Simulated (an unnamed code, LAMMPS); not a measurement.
## Glassy 76SiO2-9BaO-7SrO-4Li2O-4ZrO2 (mol %) (128 atoms): cost and accuracy of settings

One fixed geometry of glassy 76SiO2-9BaO-7SrO-4Li2O-4ZrO2 (mol %) (128 atoms) is solved on a ladder of settings. A setting counts as converged where the r.m.s. difference of forces stays under 1 % of the r.m.s. force.

Calculated with the unnamed code; Kohn-Sham DFT, PBE, PAW (set soft_2), plane waves.

Most raw output is cut from this account.

### Step 1. Set-up

The cell holds 128 atoms: 34 Si, 4 Ba, 3 Sr, 4 Li, 2 Zr and 81 O. Cell: a = 12.289 Å, b = 12.289 Å, c = 12.289 Å, α = 90.0°, β = 90.0°, γ = 90.0°. 128 atoms (34 Si, 4 Ba, 3 Sr, 4 Li, 2 Zr, 81 O) placed at random at 2.87 g/cm³, melted at 4000 K for 10 ps at fixed volume with the Morse and Coulomb pair potential with partial charges (Pedone, Malavasi, Menziani, Cormack and Segre, J. Phys. Chem. B 110, 11780 (2006)). Quenched from 4000 K to 300 K at 300 K/ps and fixed volume, held 10 ps at zero pressure, then minimised at fixed cell.

What the set-up can't give: The quench rate of 300 K/ps is many orders above laboratory rates, so the cell is likely richer in defects and strain than a real sample. The network of bonds at the start is that of the classical potential that made the cell, and needn't be the one that DFT or experiment would give. Sampling is at Γ alone, for a cell whose shortest periodic width is 12 Å. Spin–orbit coupling is left out, which matters for the levels of the heavy elements.

### Step 2. How the cell was made

A classical potential supplies the starting structure, since it reaches far longer times than DFT.

This step: classical MD, Morse and Coulomb pair potential with partial charges (Pedone, Malavasi, Menziani, Cormack and Segre, J. Phys. Chem. B 110, 11780 (2006)) (LAMMPS 22 Jul 2025 - Update 4).

Input file in.lmp:

```
# melt-quench of Si34Ba4Sr3Li4Zr2O81
units metal
atom_style charge
boundary p p p
region box block 0 12.3779 0 12.3779 0 12.3779
create_box 6 box
mass 1 28.0850   # Si
mass 2 137.3270   # Ba
mass 3 87.6200   # Sr
mass 4 6.9400   # Li
mass 5 91.2240   # Zr
mass 6 15.9990   # O
create_atoms 1 random 34 82850 NULL overlap 1.5 maxtry 2000
create_atoms 2 random 4 82857 NULL overlap 1.5 maxtry 2000
create_atoms 3 random 3 82864 NULL overlap 1.5 maxtry 2000
create_atoms 4 random 4 82871 NULL overlap 1.5 maxtry 2000
create_atoms 5 random 2 82878 NULL overlap 1.5 maxtry 2000
create_atoms 6 random 81 82885 NULL overlap 1.5 maxtry 2000
pair_style hybrid/overlay pedone 5.5 coul/long 8.0
pair_coeff * * coul/long
pair_coeff 1 6 pedone 0.340554 2.006700 2.100000 1   # Si-O
pair_coeff 2 6 pedone 0.065011 1.547596 3.393410 5   # Ba-O
pair_coeff 3 6 pedone 0.019623 1.886000 3.328330 3   # Sr-O
pair_coeff 4 6 pedone 0.001114 3.429506 2.681360 1   # Li-O
pair_coeff 5 6 pedone 0.206237 2.479675 2.436997 1   # Zr-O
pair_coeff 6 6 pedone 0.042395 1.379316 3.618701 22   # O-O
set type 1 charge 2.4
set type 2 charge 1.2
set type 3 charge 1.2
set type 4 charge 0.6
set type 5 charge 2.4
set type 6 charge -1.2
kspace_style pppm 1.0e-4
neigh_modify delay 0 every 1 check yes
# [... 22 lines left out ...]
thermo 1666
fix md all npt temp 300 300 0.2 iso 0 0 2
run 5000 post no
unfix md
thermo 100
min_style cg
minimize 0 1e-3 2000 20000
write_dump all custom glass.dump id type xs ys zs modify sort id
```

Command:

```sh
> lmp -in in.lmp -log none -nocite
```

### Step 3. Plane-wave single point

The first run fixes the reference, at a cutoff of 420 eV.

Input file input.yaml:

```yaml
crystal:
  lattice:
    - [12.28892, 0.0, 0.0]
    - [0.0, 12.28892, 0.0]
    - [0.0, 0.0, 12.28892]
  atoms:
    - { symbol: Si, position: [0.16997, 0.30282, 0.49869] }
    - { symbol: Si, position: [0.06261, 0.52778, 0.57324] }
    - { symbol: Si, position: [0.11991, 0.61233, 0.81189] }
    - { symbol: Si, position: [0.74247, 0.91888, 0.19818] }
    - { symbol: Si, position: [0.967, 0.06199, 0.19093] }
    - { symbol: Si, position: [0.57155, 0.91235, 0.68451] }
    - { symbol: Si, position: [0.68141, 0.6167, 0.67517] }
    - { symbol: Si, position: [0.26008, 0.7635, 0.20795] }
    - { symbol: Si, position: [0.57483, 0.09475, 0.10549] }
    - { symbol: Si, position: [0.66502, 0.18228, 0.88309] }
    - { symbol: Si, position: [0.49022, 0.72876, 0.55962] }
    - { symbol: Si, position: [0.13282, 0.92013, 0.05174] }
    - { symbol: Si, position: [0.01777, 0.23135, 0.01416] }
    - { symbol: Si, position: [0.07665, 0.69691, 0.37909] }
    - { symbol: Si, position: [0.78184, 0.47236, 0.11912] }
    - { symbol: Si, position: [0.57823, 0.58679, 0.91078] }
    - { symbol: Si, position: [0.21227, 0.93923, 0.69345] }
    - { symbol: Si, position: [0.06985, 0.08431, 0.41918] }
    - { symbol: Si, position: [0.45384, 0.11009, 0.77395] }
    - { symbol: Si, position: [0.25408, 0.3326, 0.266] }
    - { symbol: Si, position: [0.81437, 0.83272, 0.70264] }
    - { symbol: Si, position: [0.32723, 0.52799, 0.13167] }
    - { symbol: Si, position: [0.84655, 0.4301, 0.64793] }
    - { symbol: Si, position: [0.00481, 0.50741, 0.23411] }
    - { symbol: Si, position: [0.58685, 0.16362, 0.34619] }
    - { symbol: Si, position: [0.12497, 0.46368, 0.01417] }
    - { symbol: Si, position: [0.26749, 0.28194, 0.72571] }
    - { symbol: Si, position: [0.01094, 0.8823, 0.54231] }
    - { symbol: Si, position: [0.5903, 0.41991, 0.43778] }
    - { symbol: Si, position: [0.37683, 0.9693, 0.97932] }
    - { symbol: Si, position: [0.96086, 0.79442, 0.90097] }
    - { symbol: Si, position: [0.76199, 0.70854, 0.04378] }
    [... 90 atom lines left out ...]
    - { symbol: O, position: [0.40714, 0.69405, 0.65326] }
    - { symbol: O, position: [0.99047, 0.09754, 0.31412] }
    - { symbol: O, position: [0.18495, 0.72716, 0.31364] }
    - { symbol: O, position: [0.92105, 0.27983, 0.9392] }
    - { symbol: O, position: [0.96695, 0.11764, 0.75488] }
    - { symbol: O, position: [0.73164, 0.2922, 0.86217] }
kpoints:
  mp_grid: { grid: [1, 1, 1] }
hamiltonian:
  xc: pbe
scf:
  occupations: { method: fixed }
output:
  forces: true
  stress: true
  populations: true
  dos:
    method: { smearing: { sigma: 0.15 } }
    de: 0.1
    projected: { site_lists: { Ba: [Ba], Li: [Li], O: [O], Si: [Si], Sr: [Sr] } }
  eigenvalues: true
  write_density: true
  write_potential: true
  volumetric_format: npy
```

Command:

```sh
> dft run input.yaml --threads 8 --pin off --max-ram 15872MiB --backend cpu --events-out ev --progress --plain --runs-dir out
```

Run time: 16 s. Hardware: 8 threads of Intel Xeon Platinum 8559C (Emerald Rapids), shared host; peak memory 3 GiB; 1.7 min of CPU time.

The program notes that the exchange-correlation potential is rough where the density is thin.

Numbers from this run:

```
free energy                                      : -111341.3488 eV
free energy per atom                             : -869.8543 eV/atom
SCF cycles                                       : 9
pressure                                         : 4.523 GPa
r.m.s. force component                           : 0.9465 eV/Å
longest force                                    : 3.336 eV/Å
Fermi energy                                     : 4.826 eV
gap (highest filled to lowest empty level) : 2.813 eV
spilling of the projection                       : 0.01307
```

The r.m.s. force component of 0.95 eV/Å and the pressure of 4.5 GPa set the scale for the differences below.

### Step 4. Cutoff 300 eV

The basis is cut, and this run measures the price in accuracy. It goes from 420 to 300 eV.

input.yaml, the sections that differ from step 3:

```yaml
output:
  forces: true
  stress: true
  populations: true
  dos:
    method: { smearing: { sigma: 0.08 } }
    de: 0.1
    projected: { site_lists: { Ba: [Ba], Li: [Li], O: [O], Si: [Si], Sr: [Sr] } }
  eigenvalues: true
basis:
  ecutwfc: "300 eV"
# crystal, kpoints, hamiltonian, scf: as in step 3
```

The job ended after 9.7 s (8 threads; peak memory 2 GiB; 65 s of CPU time).

The program notes that the cutoff lies under the one recommended for these potentials.

Forces differ from the reference by 18 meV/Å r.m.s., 1.9 % of their size, over a tolerance of 1 %; the energy by +282 meV/atom, the pressure by -0.022 GPa and the gap by -0.024 eV. The setting is coarser than the default on purpose.

### Step 5. Cutoff 250 eV

A lower cutoff means fewer plane waves; the question is what that does to the forces. It goes from 420 to 250 eV.

Edit input.yaml of step 4 so:

```diff
@@ -23,2 +23,2 @@
 basis:
-  ecutwfc: "300 eV"
+  ecutwfc: "250 eV"
```

It took 8 s on 8 threads; peak memory 1.6 GiB; 53 s of CPU time.

Forces differ from the reference by 150 meV/Å r.m.s., 16 % of their size, far over a tolerance of 1 %; the energy by +1142 meV/atom, the pressure by +1.5 GPa and the gap by -0.096 eV. The setting is coarser than the default on purpose.

### Step 6. Functional r2SCAN (500 eV)

The meta-GGA r2SCAN uses the kinetic energy density as well as the density and its gradient. Besides, the cutoff goes from 420 to 500 eV.

This step: Kohn-Sham DFT, r2SCAN, PAW (set soft_2), plane waves (unnamed code).

Edit input.yaml of step 5 so:

```diff
@@ -10,3 +10,3 @@
 hamiltonian:
-  xc: pbe
+  xc: r2scan
 scf:
@@ -22,3 +22 @@
   eigenvalues: true
-basis:
-  ecutwfc: "250 eV"
```

Elapsed: 26 s, on 8 threads; peak memory 5.6 GiB.

Forces differ from the reference by 146 meV/Å r.m.s., 15 % of their size; the pressure by -4.1 GPa and the gap by +0.47 eV. It took 26 s and 10 cycles; the reference's time can't be set against it, since the two runs asked for unlike analyses.

### Step 7. Support functions low

The cell is solved in localised support functions.

This step: Kohn-Sham DFT, PBE, PAW (set soft_2), localised support functions (low) (unnamed code).

input.yaml, the sections that differ from step 6:

```yaml
hamiltonian:
  xc: pbe
scf:
  occupations: { method: fixed }
  eigensolver: { kind: { support_functions: { accuracy: low } } }
  max_iter: 150
output:
  forces: true
  stress: true
  populations: true
  dos:
    method: { smearing: { sigma: 0.15 } }
    de: 0.1
    projected: { site_lists: { Ba: [Ba], Li: [Li], O: [O], Si: [Si], Sr: [Sr] } }
  eigenvalues: true
# crystal, kpoints: as in step 6
```

Elapsed: 85 s, on 8 threads; peak memory 4.6 GiB.

The program notes that the band table was not solved further than the SCF left it and it switched symmetry off.

Keys that differ from the reference: support_functions.accuracy = "low" and scf.max_iter = 150.

Forces differ from the reference by 0.73 meV/Å r.m.s., 0.077 % of their size, well within a tolerance of 1 %; the energy by -4.8 meV/atom. It took 85 s and 14 cycles; the reference's time can't be set against it, since the two runs asked for unlike analyses.

### Step 8. Functional revPBE

This functional strengthens the gradient correction of exchange, which tends to weaken binding against PBE.

This step: Kohn-Sham DFT, revPBE, PAW (set soft_2), plane waves (unnamed code).

input.yaml, the sections that differ from step 7:

```yaml
hamiltonian:
  xc: revpbe
scf:
  occupations: { method: fixed }
output:
  forces: true
  stress: true
  populations: true
  dos:
    method: { smearing: { sigma: 0.08 } }
    de: 0.1
    projected: { site_lists: { Ba: [Ba], Li: [Li], O: [O], Si: [Si], Sr: [Sr] } }
  eigenvalues: true
# crystal, kpoints: as in step 7
```

The job ended after 11 s (8 threads; peak memory 3.1 GiB).

Forces differ from the reference by 47 meV/Å r.m.s., 5.0 % of their size; the pressure by +2.3 GPa and the gap by +0.15 eV.

### Step 9. Dispersion D3(BJ)+ATM

Semilocal functionals miss long-range dispersion, so a term for it is added. Such a term doesn't depend on the density, so the levels stay.

This step: Kohn-Sham DFT, PBE+D3(BJ) with three-body term, PAW (set soft_2), plane waves (unnamed code).

Edit input.yaml of step 8 so:

```diff
@@ -10,3 +10,4 @@
 hamiltonian:
-  xc: revpbe
+  xc: pbe
+  dispersion: d3bjatm
 scf:
@@ -18,3 +19,3 @@
   dos:
-    method: { smearing: { sigma: 0.08 } }
+    method: { smearing: { sigma: 0.15 } }
     de: 0.1
```

It took 11 s on 8 threads; peak memory 3.1 GiB; 83 s of CPU time.

Forces differ from the reference by 7.3 meV/Å r.m.s., 0.77 % of their size; the pressure by -1.5 GPa.

### Step 10. Cost against change

Each row is set against the plane-wave reference (Kohn-Sham DFT, PBE, PAW (set soft_2), plane waves; r.m.s. force component 0.946 eV/Å). Energies are set beside the reference only for runs with its functional, potentials and electron count. The program adds a Pulay correction for the finite basis to its stress, so pressure follows the cutoff otherwise than in a code without one. Times are for 8 threads of Intel Xeon Platinum 8559C (Emerald Rapids), shared host. The reference's time includes grids, which some other runs skip.

```tsv
run	Δ force, r.m.s. (meV/Å)	share of r.m.s. force (%)	Δ energy (meV/atom)	Δ pressure (GPa)	Δ gap (eV)	cycles	time	host memory (GiB)
reference	-	-	-	-	-	9	16 s	3.0
cutoff 300 eV	18.4	1.94	282	-0.0219	-0.0243	10	9.7 s	2.0
cutoff 250 eV	150	15.8	1142	1.50	-0.0958	11	8 s	1.6
functional r2SCAN (500 eV)	146	15.5	-	-4.14	0.471	10	26 s	5.6
support functions low	0.727	0.0768	-4.77	0.0046	-9.0e-4	14	85 s	4.6
functional revPBE	47.4	5.01	-	2.28	0.149	10	11 s	3.1
dispersion D3(BJ)+ATM	7.29	0.771	-	-1.55	0	9	11 s	3.1
```

### Step 11. The reference in detail

With the settings judged, the reference run is read for its physics.

Length of the force by element:

```tsv
element	coordination	atoms	mean length of the force (eV/Å)	spread	least	most
Ba	all	4	1.19	0.343	0.711	1.65
Li	all	4	0.612	0.190	0.300	0.791
O	all	81	1.53	0.792	0.242	3.34
Si	all	34	1.41	0.644	0.374	3.21
Sr	all	3	0.829	0.748	0.287	1.89
Zr	all	2	2.21	0.358	1.86	2.57
```

Löwdin charges by element (they lack the spilled electrons, 0.074 e an atom on average):

```tsv
element	coordination	atoms	mean charge (e)	spread	least	most
Ba	all	4	1.86	0.0081	1.85	1.87
Li	all	4	0.792	0.0224	0.772	0.828
O	all	81	-0.848	0.0797	-1.03	-0.757
Si	all	34	1.74	0.0524	1.62	1.80
Sr	all	3	1.80	0.0143	1.78	1.82
Zr	all	2	1.59	0	1.59	1.59
```

States in the cell by windows of 1 eV, zero at the Fermi level; the larger projections on atomic orbitals stand beside the total:

```tsv
from (eV)	to (eV)	total	O p	Si p
-10	-9	16.7	11.7	1.7
-9	-8	26.3	19.5	3.9
-8	-7	38.0	29.5	7.2
-7	-6	16.7	12.8	2.2
-6	-5	65.2	53.9	5.3
-5	-4	82.2	72.8	4.1
-4	-3	86.7	79.7	2.5
-3	-2	75.1	70.5	1.5
-2	-1	41.8	39.4	0.9
-1	0	13.9	13.0	0.4
0	1	0.8	0.7	0.0
1	2	0.0	0.0	0.0
2	3	2.3	0.1	0.1
3	4	16.6	1.4	1.1
4	5	40.1	2.4	4.2
```

With fixed occupations the program's Fermi level is the highest filled level; weight inside the gap is the broadening of levels at its edges.

Between -26 and -10 eV lie 227 more states.

The stored curve holds about 690 of the 728 electrons; the rest, give or take the few that broadening carries across the Fermi level, lie in deeper levels below its range.

Not all projections were asked for or kept, so they needn't add up to the total.

The levels nearest the highest filled one (over half full), pooled over k-points and spins:

```tsv
level less the highest filled one (eV)	occupation
-0.758	2
-0.707	2
-0.416	2
-0.398	2
-0.376	2
0	2
2.81	0
3.13	0
3.29	0
3.37	0
3.61	0
3.72	0
```

Electrostatic potential energy in the ab plane at fractional z = 0.212, with atoms of Si and Ba and Zr and O within 0.2 Å of it. With pseudopotentials it is smooth inside the atoms' cores, unlike the true potential.

Ten even steps from '0' (-46 eV) to '9' (10 eV), each cell a mean:
```
89999999887889999999999864355213888
99999999999999999999999730015778999
99999999999767999999999841026899999
99999998777324999999999987678999999
99999985213557999888889999999999999
99999973000489988655678999999999999
99999985213689987300368999999999999
99999998876689987411478999999999999
99999999997689988766788999999999999
88999999999889999888899999999999998
24789999998888999999999999999999864
00589999866788999999999999989976740
13689998312789999888899999888620252
78999998524899987533588778999732488
99999998778899974000168657999998999
99999987446886774000158999999999999
99999866556731377423578999999999999
99998202788853589887889999999999999
99998424899999999974359999999999999
99999989988889999951028999999999999
88999998754457899985479999999998877
37899997421125789998899999999997411
16899997421125799999999999999987200
57999998743347899999998888888424533
```
Columns run along a (12.3 Å; values clipped at the 3rd and 97th percentile), rows up along b (12.3 Å). Atoms in or near the plane, at fractional coordinates: Si at (0.74, 0.92), Si at (0.26, 0.76), Ba at (0.31, 0.07), Zr at (0.53, 0.37), O at (0.89, 0.46), O at (0.57, 0.19), O at (0.18, 0.25).

Valence density in the ab plane at fractional z = 0.212, with atoms of Si and Ba and Zr and O within 0.2 Å of it. It is the smooth field of the valence electrons, not physical close to the nuclei.

Values in e/Å³, 13 rows by 16 columns, each cell a mean:
```
0.2 0.2 0.1 0.0 0.2 0.2 0.1 0.0 0.0 0.1 0.5 0.4 0.4 2.6 1.7 0.2
0.0 0.0 0.1 0.1 0.4 2.2 0.9 0.1 0.0 0.0 0.2 0.3 0.2 0.2 0.1 0.0
0.0 0.0 0.2 0.3 0.4 1.5 0.6 0.1 0.2 0.1 0.1 0.1 0.1 0.0 0.0 0.0
0.0 0.0 0.1 0.2 0.4 0.5 0.1 0.4 1.8 0.9 0.1 0.0 0.0 0.0 0.0 0.0
0.2 0.0 0.0 0.1 0.7 1.1 0.2 0.2 0.8 0.4 0.0 0.1 0.1 0.0 0.0 0.1
0.3 0.2 0.0 0.1 0.3 0.3 0.1 0.1 0.1 0.0 0.0 0.1 0.1 0.1 0.1 0.2
0.2 0.2 0.1 1.0 3.0 0.7 0.2 0.3 0.1 0.1 0.1 0.2 0.2 1.2 3.1 0.7
0.2 0.1 0.1 0.8 2.3 0.5 0.1 0.7 2.4 1.1 0.9 1.1 0.2 0.9 2.5 0.4
0.0 0.1 0.3 0.5 0.3 1.2 1.9 1.2 3.2 1.7 0.4 0.4 0.1 0.1 0.1 0.0
0.0 0.2 3.4 3.2 0.4 1.5 2.6 0.3 0.6 0.8 0.1 0.0 0.0 0.0 0.0 0.0
0.1 0.1 0.9 0.9 0.3 0.3 0.2 0.1 2.1 4.6 0.5 0.0 0.0 0.0 0.1 0.2
0.2 0.1 0.0 0.4 1.1 1.1 0.4 0.1 0.4 0.7 0.2 0.0 0.0 0.1 0.2 0.3
0.4 0.3 0.1 0.3 1.1 1.1 0.3 0.0 0.0 0.2 0.6 0.3 0.2 1.6 1.4 0.3
```
Columns run along a (12.3 Å), rows up along b (12.3 Å). Atoms in or near the plane, at fractional coordinates: Si at (0.74, 0.92), Si at (0.26, 0.76), Ba at (0.31, 0.07), Zr at (0.53, 0.37), O at (0.89, 0.46), O at (0.57, 0.19), O at (0.18, 0.25).

Mean Löwdin charges: Ba +1.86, Li +0.79, O -0.85, Si +1.74, Sr +1.80, Zr +1.59 e (they miss 1.3 % of the electrons, so they add up to more than the cell's charge).

(Continued in part 2 of 2.)

[Logs are printed without paths, hosts, clocks, repeated set-up lines and the standing remarks that a program may print on its own settings, such as how far it seeks lower states.]

[Hosts, paths, dates, database ids (printed as entryN), source tags and the programs' standing remarks are cut or masked in the printed files.]
